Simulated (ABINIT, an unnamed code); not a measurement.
# AlP (P6_3mc): one start, several treatments of the self-energy, part 2 of 2

How much does the gap of AlP (P6_3mc) depend on the approximation to the self-energy?

ABINIT 10.8.3.22 (patched build); LDA and many-body steps on it, plane waves. Known limits of the many-body steps: not at the basis limit; coarse k mesh.

So far. Step 5 (G0W0, Engel-Farid plasmon pole): Against G0W0 in ABINIT (3×3×2 mesh, 83 bands, screening to 114.3 eV, Godby-Needs plasmon pole), the gap moves by +0.059 eV. Step 6 (G0W0, Hybertsen-Louie plasmon pole): Against G0W0 in ABINIT (3×3×2 mesh, 83 bands, screening to 114.3 eV, Godby-Needs plasmon pole), the gap moves by +0.039 eV.

### Step 7. One-shot COHSEX

This step: one-shot COHSEX on LDA, plane waves, norm-conserving pseudopotentials.

run.abi reads:

```
acell 3*1.0 Angstrom
rprim 
  3.863482788917 0.000000000021 0.000000000000
  -1.931741394477 3.345874242275 0.000000000000
  0.000000000000 0.000000000000 6.341443150000
ntypat 2
znucl 13 15
natom 4
typat 1 1 2 2
xred 
  0.333333333333 0.666666666667 0.000069000000
  0.666666666667 0.333333333333 0.500069000000
  0.333333333333 0.666666666667 0.374931000000
  0.666666666667 0.333333333333 0.874931000000
pp_dirpath "pseudos"
pseudos "Al.upf, P.upf"
ecut 18
ngkpt 3 3 2
nshiftk 1
shiftk 0 0 0
kptopt 1
chksymbreak 0
istwfk *1
occopt 1
irdwfk 1
optdriver 4
nband 83
gwcalctyp 7
ecutsigx 18
symsigma 1
nkptgw 2
kptgw 
  0.0000000000 0.0000000000 0.0000000000
  0.3333333333 0.3333333333 0.0000000000
bdgw 
  7 10
  6 11
ecuteps 4.2
irdscr 1
indata_prefix "in"
outdata_prefix "out"
tmpdata_prefix "tmp"
```

Run with:

```sh
$ abinit run.abi > log
```

Numbers of over 12 decimals in the logs are rounded to 6 here.

Output:

```text
.Version 10.8.3.22 of ABINIT. v10.8.2 released Aug 2026.

 Symmetries : space group P6_3 m c (#186); Bravais hP (primitive hexag.)
[... echo of the input left out ...]
== DATASET  1 ==================================================================
-   mpi_nproc: 1, omp_nthreads: -1 (-1 if OMP is not activated)

--- !DatasetInfo
iteration_state: {dtset: 1, }
dimensions: {natom: 4, nkpt: 6, mband: 83, nsppol: 1, nspinor: 1, nspden: 1, mpw: 2040, }
cutoff_energies: {ecut:  18.0, pawecutdg:  -1.0, }
[...]
Band     E0 <VxcDFT>   SigX SigC(E0)      Z dSigC/dE  Sig(E)    E-E0       E
[...]
10  10.133 -10.702  -5.455  -6.297   1.000   0.000 -11.752  -1.050   9.083
       11  10.133 -10.702  -5.455  -6.297   1.000   0.000 -11.752  -1.050   9.083

== END DATASET(S) ==============================================================
================================================================================

 -outvars: echo values of variables after computation  --------
           etotal      0.0000000000E+00
            nband          83
             nkpt           6
          spgroup         186
 [... the other variables as echoed above ...]

 Calculation completed.
```

Numbers from this step:

```yaml
quasiparticle_gap_on_the_points_computed: 3.772 eV
starting_gap_on_the_mesh: 2.102 eV
k_of_the_valence_top: 0, 0, 0
k_of_the_conduction_bottom: 0.3333, 0.3333, 0
least_direct_quasiparticle_gap_on_the_computed_points: 3.844 eV
```

Against G0W0 in ABINIT (3×3×2 mesh, 83 bands, screening to 114.3 eV, Godby-Needs plasmon pole), the gap moves by +0.868 eV.

### Step 8. One-shot Hartree-Fock

This step: one-shot Hartree-Fock on LDA, plane waves, norm-conserving pseudopotentials.

Changes to run.abi since step 7:

```diff
@@ -26,4 +26,4 @@
 optdriver 4
-nband 83
-gwcalctyp 7
+nband 12
+gwcalctyp 5
 ecutsigx 18
@@ -37,4 +37,4 @@
   6 11
-ecuteps 4.2
-irdscr 1
+ixc_sigma 40
+fftgw 31
 indata_prefix "in"
```

Run with:

```sh
$ abinit run.abi > log
```

Output:

```text
.Version 10.8.3.22 of ABINIT. v10.8.2 released Aug 2026.

 Symmetries : space group P6_3 m c (#186); Bravais hP (primitive hexag.)
[... echo of the input left out ...]
== DATASET  1 ==================================================================
-   mpi_nproc: 1, omp_nthreads: -1 (-1 if OMP is not activated)

--- !DatasetInfo
iteration_state: {dtset: 1, }
dimensions: {natom: 4, nkpt: 6, mband: 12, nsppol: 1, nspinor: 1, nspden: 1, mpw: 2040, }
cutoff_energies: {ecut:  18.0, pawecutdg:  -1.0, }
[...]
Band     E0 <VxcDFT>   SigX SigC(E0)      Z dSigC/dE  Sig(E)    E-E0       E
[...]
10  10.133 -10.702  -5.455   0.000   1.000   0.000  -5.455   5.247  15.380
       11  10.133 -10.702  -5.455   0.000   1.000   0.000  -5.455   5.247  15.380

== END DATASET(S) ==============================================================
================================================================================

 -outvars: echo values of variables after computation  --------
           etotal      0.0000000000E+00
            nband          12
             nkpt           6
          spgroup         186
 [... the other variables as echoed above ...]

 Calculation completed.
```

This step gave:

```yaml
quasiparticle_gap_on_the_points_computed: 8.447 eV
starting_gap_on_the_mesh: 2.102 eV
k_of_the_valence_top: 0, 0, 0
k_of_the_conduction_bottom: 0.3333, 0.3333, 0
least_direct_quasiparticle_gap_on_the_computed_points: 9.017 eV
```

Against G0W0 in ABINIT (3×3×2 mesh, 83 bands, screening to 114.3 eV, Godby-Needs plasmon pole), the gap moves by +5.543 eV.

### Step 9. Screening, 3×3×2 mesh, 83 bands, screening to 114.3 eV

This step: RPA screening on LDA, plane waves, norm-conserving pseudopotentials.

Changes to run.abi since step 8:

```diff
@@ -25,16 +25,14 @@
 irdwfk 1
-optdriver 4
-nband 12
-gwcalctyp 5
-ecutsigx 18
-symsigma 1
-nkptgw 2
-kptgw 
-  0.0000000000 0.0000000000 0.0000000000
-  0.3333333333 0.3333333333 0.0000000000
-bdgw 
-  7 10
-  6 11
-ixc_sigma 40
-fftgw 31
+optdriver 3
+nband 83
+ecuteps 4.2
+inclvkb 2
+awtr 1
+symchi 1
+gwcalctyp 2
+nfreqre 16
+freqremax 40 eV
+nfreqim 8
+spmeth 1
+nomegasf 120
 indata_prefix "in"
```

Run with:

```sh
$ abinit run.abi > log
```

Output:

```text
.Version 10.8.3.22 of ABINIT. v10.8.2 released Aug 2026.

 Symmetries : space group P6_3 m c (#186); Bravais hP (primitive hexag.)
[... echo of the input left out ...]
== DATASET  1 ==================================================================
-   mpi_nproc: 1, omp_nthreads: -1 (-1 if OMP is not activated)

--- !DatasetInfo
iteration_state: {dtset: 1, }
dimensions: {natom: 4, nkpt: 6, mband: 83, nsppol: 1, nspinor: 1, nspden: 1, mpw: 2040, }
cutoff_energies: {ecut:  18.0, pawecutdg:  -1.0, }
electrons: {nelect:   1.60000000E+01, charge:   0.00000000E+00, occopt:   1.00000000E+00, tsmear:   1.00000000E-02, }

 SCREENING: Calculation of the susceptibility and dielectric matrices

 Based on a program developped by R.W. Godby, V. Olevano, G. Onida, and L. Reining.
 Incorporated in ABINIT by V. Olevano, G.-M. Rignanese, and M. Torrent.
.Using double precision arithmetic ; gwpc =  8

[... cell and pseudopotentials left out ...]
--------------------------------------------------------------------------------

 ==== K-mesh for the wavefunctions ====
 Number of points in the irreducible wedge :     6
[... list of points left out ...]
 Together with 12 symmetry operations and time-reversal symmetry
 yields    18 points in the full Brillouin Zone.

 ==== Q-mesh for the screening function ====
 Number of points in the irreducible wedge :     6
[... list of points left out ...]
 Together with 12 symmetry operations and time-reversal symmetry
 yields    18 points in the full Brillouin Zone.

 setmesh: FFT mesh size selected  =    18x   18x   36
          total number of points  =        11664

 vcoul_init : cutoff-mode = AUXILIARY_FUNCTION
 q-points for optical limit:   1
     1)      0.000010    0.000020    0.000030

- screening: taking advantage of time-reversal symmetry
- Maximum band index for partially occupied states nbvw = 8
- Remaining bands to be divided among processors   nbcw = 75
- Number of bands treated by each node ~75

 Number of electrons calculated from density =   16.0000; Expected =   16.0000
 average of density, n =  0.028923
 r_s =    2.0209
 omega_plasma =   16.4051 [eV]

 calculating chi0 at frequencies [eV] :
  1    0.000000E+00    0.000000E+00
  2    2.666667E+00    0.000000E+00
  3    5.333333E+00    0.000000E+00
[...]
23    0.000000E+00    4.178094E+01
 24    0.000000E+00    5.882802E+01

--------------------------------------------------------------------------------
  q-point number  1        q = ( 0.000000, 0.000000, 0.000000) [r.l.u.]
--------------------------------------------------------------------------------
[... chi0 elements left out ...]
  [... further frequencies ...]

 No. of calculated frequencies >  15, stop printing
 For q-point:  0.000010 0.000020 0.000030
  dielectric constant =  11.8863
  dielectric constant without local fields =  13.6136

  Average fulfillment of the sum rule on Im[epsilon] for q-point    1 :     76.22  [%]
[... wings left out ...]
  q-point number  2        q = ( 0.333333, 0.000000, 0.000000) [r.l.u.]
--------------------------------------------------------------------------------
[... chi0 elements left out ...]
  [... further frequencies ...]

 No. of calculated frequencies >  15, stop printing
  Average fulfillment of the sum rule on Im[epsilon] for q-point    2 :     80.37  [%]

 [... 4 further q-points ...]
```

This step gave:

```yaml
eps_infinity_with_local_fields_on_this_mesh_along_the_program_s_q_direction: 11.89
the_same_without_local_fields: 13.61
plasma_frequency: 16.41 eV
plane_waves_in_the_screening_matrix: 245
```

### Step 10. G0W0, contour deformation

This step: G0W0 on LDA, plane waves, norm-conserving pseudopotentials.

Changes to run.abi since step 9:

```diff
@@ -25,14 +25,16 @@
 irdwfk 1
-optdriver 3
+optdriver 4
 nband 83
+gwcalctyp 2
+ecutsigx 18
+symsigma 1
+nkptgw 2
+kptgw 
+  0.0000000000 0.0000000000 0.0000000000
+  0.3333333333 0.3333333333 0.0000000000
+bdgw 
+  7 10
+  6 11
 ecuteps 4.2
-inclvkb 2
-awtr 1
-symchi 1
-gwcalctyp 2
-nfreqre 16
-freqremax 40 eV
-nfreqim 8
-spmeth 1
-nomegasf 120
+irdscr 1
 indata_prefix "in"
```

Run with:

```sh
$ abinit run.abi > log
```

Output:

```text
.Version 10.8.3.22 of ABINIT. v10.8.2 released Aug 2026.

 Symmetries : space group P6_3 m c (#186); Bravais hP (primitive hexag.)
[... echo of the input left out ...]
== DATASET  1 ==================================================================
-   mpi_nproc: 1, omp_nthreads: -1 (-1 if OMP is not activated)

--- !DatasetInfo
iteration_state: {dtset: 1, }
dimensions: {natom: 4, nkpt: 6, mband: 83, nsppol: 1, nspinor: 1, nspden: 1, mpw: 2040, }
cutoff_energies: {ecut:  18.0, pawecutdg:  -1.0, }
[...]
Band     E0 <VxcDFT>   SigX SigC(E0)      Z dSigC/dE  Sig(E)    E-E0       E
[...]
11  10.133 -10.702  -5.455  -4.497   0.744  -0.344 -10.144   0.558  10.691
       11   0.000   0.000   0.000  -0.029   0.000   0.000  -0.021  -0.021  -0.021

== END DATASET(S) ==============================================================
================================================================================

 -outvars: echo values of variables after computation  --------
           etotal      0.0000000000E+00
            nband          83
             nkpt           6
          spgroup         186
 [... the other variables as echoed above ...]

 Calculation completed.
```

This step gave:

```yaml
g0w0_gap_on_the_points_computed: 2.925 eV
starting_gap_on_the_mesh: 2.102 eV
k_of_the_valence_top: 0, 0, 0
k_of_the_conduction_bottom: 0.3333, 0.3333, 0
least_direct_g0w0_gap_on_the_computed_points: 3.187 eV
```

Against G0W0 in ABINIT (3×3×2 mesh, 83 bands, screening to 114.3 eV, Godby-Needs plasmon pole), the gap moves by +0.021 eV.

### Step 11. The runs together

| run | mesh | bands | screening cutoff (eV) | DFT gap (eV) | gap on the mesh (eV) | direct (eV) | ε∞ used |
| --- | --- | --- | --- | --- | --- | --- | --- |
| G0W0, Godby-Needs plasmon pole | 3×3×2 | 83 | 114.3 | 2.102 | 2.904 | 3.176 | 11.84 |
| G0W0, Engel-Farid plasmon pole | 3×3×2 | 83 | 114.3 | 2.102 | 2.963 | 3.212 | 11.84 |
| G0W0, Hybertsen-Louie plasmon pole | 3×3×2 | 83 | 114.3 | 2.102 | 2.943 | 3.189 | 11.84 |
| one-shot COHSEX | 3×3×2 | 83 | 114.3 | 2.102 | 3.772 | 3.844 | 11.84 |
| one-shot Hartree-Fock | 3×3×2 | - | - | 2.102 | 8.447 | 9.017 | - |
| G0W0, contour deformation | 3×3×2 | 83 | 114.3 | 2.102 | 2.925 | 3.187 | 11.89 |

### Step 12. What came out

| Quantity | Value |
| --- | --- |
| G0W0, Godby-Needs plasmon pole | 2.904 eV |
| G0W0, Engel-Farid plasmon pole | 2.963 eV |
| G0W0, Hybertsen-Louie plasmon pole | 2.943 eV |
| one-shot COHSEX | 3.772 eV |
| one-shot Hartree-Fock | 8.447 eV |
| G0W0, contour deformation | 2.925 eV |
| known limits | not at the basis limit; coarse k mesh |

In words: G0W0, Engel-Farid plasmon pole: +0.059 eV against G0W0, Godby-Needs plasmon pole. G0W0, Hybertsen-Louie plasmon pole: +0.039 eV against G0W0, Godby-Needs plasmon pole. One-shot COHSEX: +0.868 eV against G0W0, Godby-Needs plasmon pole. One-shot Hartree-Fock: +5.543 eV against G0W0, Godby-Needs plasmon pole. G0W0, contour deformation: +0.021 eV against G0W0, Godby-Needs plasmon pole. Bare exchange alone opens the gap to 8.45 eV; against G0W0, correlation takes back 5.54 eV. Static COHSEX lies above G0W0: it lacks the factor Z and overstates the Coulomb hole of the filled states. Bands and cutoff are finite, so the gap is not at the basis limit. The miss can reach some tenths of an eV and take either sign; the mesh is an error of its own. In the G0W0 runs levels were corrected at 2 k points alone, so a gap called «on the mesh» is the least over those, and an edge elsewhere would be missed. A denser mesh or path gives a starting gap of 1.81 eV: the GW mesh misses a band edge, so its gaps are not the fundamental one. The 3×3×2 mesh is coarse for this cell, which bears on the long-range parts of exchange and screening.

[Paths, hosts, dates, memory and timing lines, banners, echoed tables and standing remarks are left out of the program output.]

[Logs are printed without paths, hosts, clocks, repeated set-up lines and the standing remarks that a program may print on its own settings, such as how far it seeks lower states.]

[Runs of the session that timed out or met a known fault of the program may be left out.]

[Hosts, paths, dates, database ids (printed as entryN), source tags and the programs' standing remarks are cut or masked in the printed files.]

[G0W0 gaps are taken among the corrected bands and points alone; a level outside them can change the order at an edge.]

[Where the unnamed code stands beside ABINIT at settings called matched, ABINIT's density can come from a denser mesh and the files from another edition; pairs whose starting gaps differed by over 0.03 eV were left out, so agreement reads better than it is.]
